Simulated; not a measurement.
# GaAs (F-43m): phonons and vibrational spectra

Task: relax GaAs (F-43m), then find its harmonic phonons.

Main program and level: unnamed code; DFT PBE, scalar-relativistic, plane waves, PAW.

**What experiment says.**

“Investigation of Radiation Effect on Structural and Optical Properties of GaAs under High-Energy Electron Irradiation” (2022, pmc:9457441) reports for GaAs, zincblende, by high-resolution XRD, reciprocal space mapping (commercial semi-insulating (001) wafer, relaxed): lattice constant a (cubic a from (004) reciprocal space maps; peak position was aligned …) 5.653 Å [Peak position aligned to 66.049 deg for all samples, so the value is effectively fixed by …].

For GaAs, zincblende (semi-insulating GaAs(001) reference substrate, 300 K), “Evidence of valence band perturbations in GaAsN/GaAs(001): A combined variable-angle spectroscopic ellipsometry and modulated photoreflectance investigation” (2008, arxiv:0805.2212) gives, by modulated photoreflectance, low-field lineshape fit: band gap (direct gap E0 at Gamma from PR) 1.418 ± 0.005 eV.

Report form: the programs' logs are mostly left out.

## 1. Set-up

Symmetry: F-43m, No. 216, cubic system. The conventional cell has a = 5.654 Å, b = 5.654 Å, c = 5.654 Å, α = 90.00°, β = 90.00°, γ = 90.00°. Nearest to Ga lie 4 As at 2.45 Å. Nearest to As lie 4 Ga at 2.45 Å. Farther neighbours are not listed.

## 2. Relaxation

The cell and atoms are relaxed, since residual forces and stress would shift the frequencies.

File input.yaml:

```yaml
crystal:
  lattice:
    - [0.0, 2.82685, 2.82685]
    - [2.82685, 0.0, 2.82685]
    - [2.82685, 2.82685, 0.0]
  atoms:
    - { symbol: Ga, position: [0.0, 0.0, 0.0] }
    - { symbol: As, position: [0.25, 0.25, 0.25] }
kpoints:
  mp_grid: { grid: [10, 10, 10] }
hamiltonian:
  xc: pbe
scf:
  occupations: { method: gaussian, width: 0.02 }
output:
  forces: true
  stress: true
  eigenvalues: true
relax:
  adjacent_minimum: "off"
  f_tol: 0.005
  max_steps: 80
  cell: { stress_tol: 0.05 }
```

The run is started by

```sh
dft run input.yaml --threads 4 --pin off --max-ram 8192MiB --backend cpu --events-out ev --progress --plain --runs-dir out
```

Run time: 2.3 s. Hardware: 4 threads of AMD EPYC 9B45 (Zen 5), shared host; peak memory 0.48 GiB.

Relaxation path:

```csv
step,energy less that of the first step (eV),largest force component (eV/Å),pressure (GPa),volume (Å³)
1,0.0000,0.0000,3.29,45.18
2,-0.0206,0.0000,0.61,46.94
3,-0.0214,0.0000,0.05,47.37
4*,-0.0218,0.0000,0.05,47.37
5,-0.0218,0.0000,0.00,47.41
6*,-0.0218,0.0000,0.00,47.41
```

Relaxation steps marked * repeat the geometry before them on a plane-wave basis chosen anew for their cell, so energy and pressure can jump there.

Forces are held to the 24 operations that the run works with; a distortion that breaks them can't arise in this run.

```csv
"conventional cell, symmetrised",before,after,change
a (Å),5.654,5.745,+1.6 %
b (Å),5.654,5.745,+1.6 %
c (Å),5.654,5.745,+1.6 %
volume (Å³/atom),22.59,23.70,+4.9 %
```

The relaxed structure:

```cif
data_structure
_symmetry_space_group_name_H-M 'P 1'
_symmetry_Int_Tables_number 1
_cell_length_a 4.0624
_cell_length_b 4.0624
_cell_length_c 4.0624
_cell_angle_alpha 60.000
_cell_angle_beta 60.000
_cell_angle_gamma 60.000
_cell_volume 47.41
loop_
_atom_site_label
_atom_site_type_symbol
_atom_site_fract_x
_atom_site_fract_y
_atom_site_fract_z
_atom_site_occupancy
Ga1 Ga 0.00000 0.00000 0.00000 1
As2 As 0.25000 0.25000 0.25000 1
```

Numbers from this step:

- pressure: 0.001277 GPa
- gap on the k-mesh: 0.1616 eV
- volume per atom: 23.70 Å³
- direct gap on mesh: 0.1616 eV

In this step the volume went from 22.59 to 23.70 Å³/atom.

## 3. Relaxing to small forces for the phonons

Phonons need a cell at rest on their own settings, so the relaxation is repeated with tight tolerances on forces and stress on the k mesh and occupations of the first response run.

input.yaml, the sections that differ from step 2:

```yaml
crystal:
  lattice:
    - [0.0, 2.8725445704, 2.8725445704]
    - [2.8725445704, 0.0, 2.8725445704]
    - [2.8725445704, 2.8725445704, 0.0]
  atoms:
    - { symbol: Ga, position: [0.0, 0.0, 0.0] }
    - { symbol: As, position: [0.25, 0.25, 0.25] }
relax:
  adjacent_minimum: "off"
  f_tol: 0.001
  max_steps: 60
  cell: { stress_tol: 0.01 }
# kpoints, hamiltonian, scf, output: as in step 2
```

The job ended after 0.89 s (4 threads; peak memory 0.44 GiB; 3 s of CPU time).

Little changed from the start: no atom moved by 0.005 Å and no cell edge by 0.1 %.

Numbers from this step:

```yaml
pressure: 0.001278 GPa
```

The forces vanish by symmetry and the pressure is 0.001 GPa, within the tolerances set. The cell now holds 23.70 Å³/atom.

## 4. Zone-centre response

The zone centre is the only wavevector solved here; it holds the modes that light can see, as far as symmetry allows. No field response is asked.

input.yaml: that of step 3 with these lines changed.

```diff
@@ -15,9 +15,4 @@
 output:
-  forces: true
-  stress: true
   eigenvalues: true
-relax:
-  adjacent_minimum: "off"
-  f_tol: 0.001
-  max_steps: 60
-  cell: { stress_tol: 0.01 }
+phonons:
+  method: dfpt
```

Run time: 2.9 s. Hardware: 4 threads; peak memory 0.67 GiB.

Numbers from this step:

```yaml
sum_rule_residual_before_enforcement: 1.14e-5 eV/Å²
point_group: -43m
highest_optical_mode_at_the_zone_centre_no_lo_to_term: 252.0 cm⁻¹
lowest_optical_zone_centre_mode: 252.0 cm⁻¹
```

Without the LO-TO term. Patterns of degenerate modes are one choice out of their space. The modes at Γ (shares of kinetic energy by element, %):

| mode | frequency (cm⁻¹) | symmetry | Ga % | As % |
| --- | --- | --- | --- | --- |
| 1 | 0.0 | acoustic | 48 | 52 |
| 2 | 0.0 | acoustic | 48 | 52 |
| 3 | 0.0 | acoustic | 48 | 52 |
| 4 | 252.0 | T2 | 52 | 48 |
| 5 | 252.0 | T2 | 52 | 48 |
| 6 | 252.0 | T2 | 52 | 48 |

Displacements in mode 6 (252.0 cm⁻¹), the largest set to 1:
```
Ga1  0.00  1.00 -0.12
As2  0.00 -0.93  0.11
```

Before it was imposed, the acoustic sum rule was missed by 1.1e-5 eV/Å². Small misses are needed for a sound result but don't prove that mesh and cutoff are converged. The lowest optical mode is real, 252 cm⁻¹.

## 5. Results

```
space group after relaxation (within 0.01 Å)            : F-43m
volume per atom                                         : 23.7 Å³
gap on the k-mesh                                       : 0.162 eV
highest optical mode at the zone centre (no LO-TO term) : 252 cm⁻¹
lowest optical zone-centre mode                         : 252 cm⁻¹
imaginary modes at Γ (the only wavevector solved)       : none
```

What this shows: The structure is stable against zone-centre distortions, since no mode there is imaginary; other wavevectors were not solved, so zone-boundary instabilities are untested. Without the field, the optical modes at Γ form one degenerate level at 252 cm⁻¹. No dispersion was computed. These are harmonic frequencies at zero temperature: anharmonic shifts, linewidths and thermal expansion are left out.

Calculation against experiment:

| quantity | measured | PBE, PAW |
| --- | --- | --- |
| lattice constant a (Å) | 5.653 | 5.745 (+1.6 %) |
| band gap (direct gap) (eV) | 1.418 | 0.16 (-1.26 eV) |

Measured values from pmc:9457441 (2022) and arxiv:0805.2212 (2008).

Verdict: The lattice constant a is off by +1.6 %: a clear miss. The band gap is off by -1.26 eV: a clear miss. Local and semilocal functionals usually give gaps below the measured ones. An optical gap can lie under the band gap by the exciton's binding. Zero-point and thermal motion shift the measured gap. The grades are ours: good and fair within 0.7 and 1.5 % for the lattice constant a. Zero-point motion and thermal expansion are not in the computed lattice constants. As a rule both would widen the computed cell, so the excess over experiment is if anything larger than shown.

[Logs are printed without paths, hosts, clocks, repeated set-up lines and the standing remarks that a program may print on its own settings, such as how far it seeks lower states.]

[Hosts, paths, dates, database ids (printed as entryN), source tags and the programs' standing remarks are cut or masked in the printed files.]
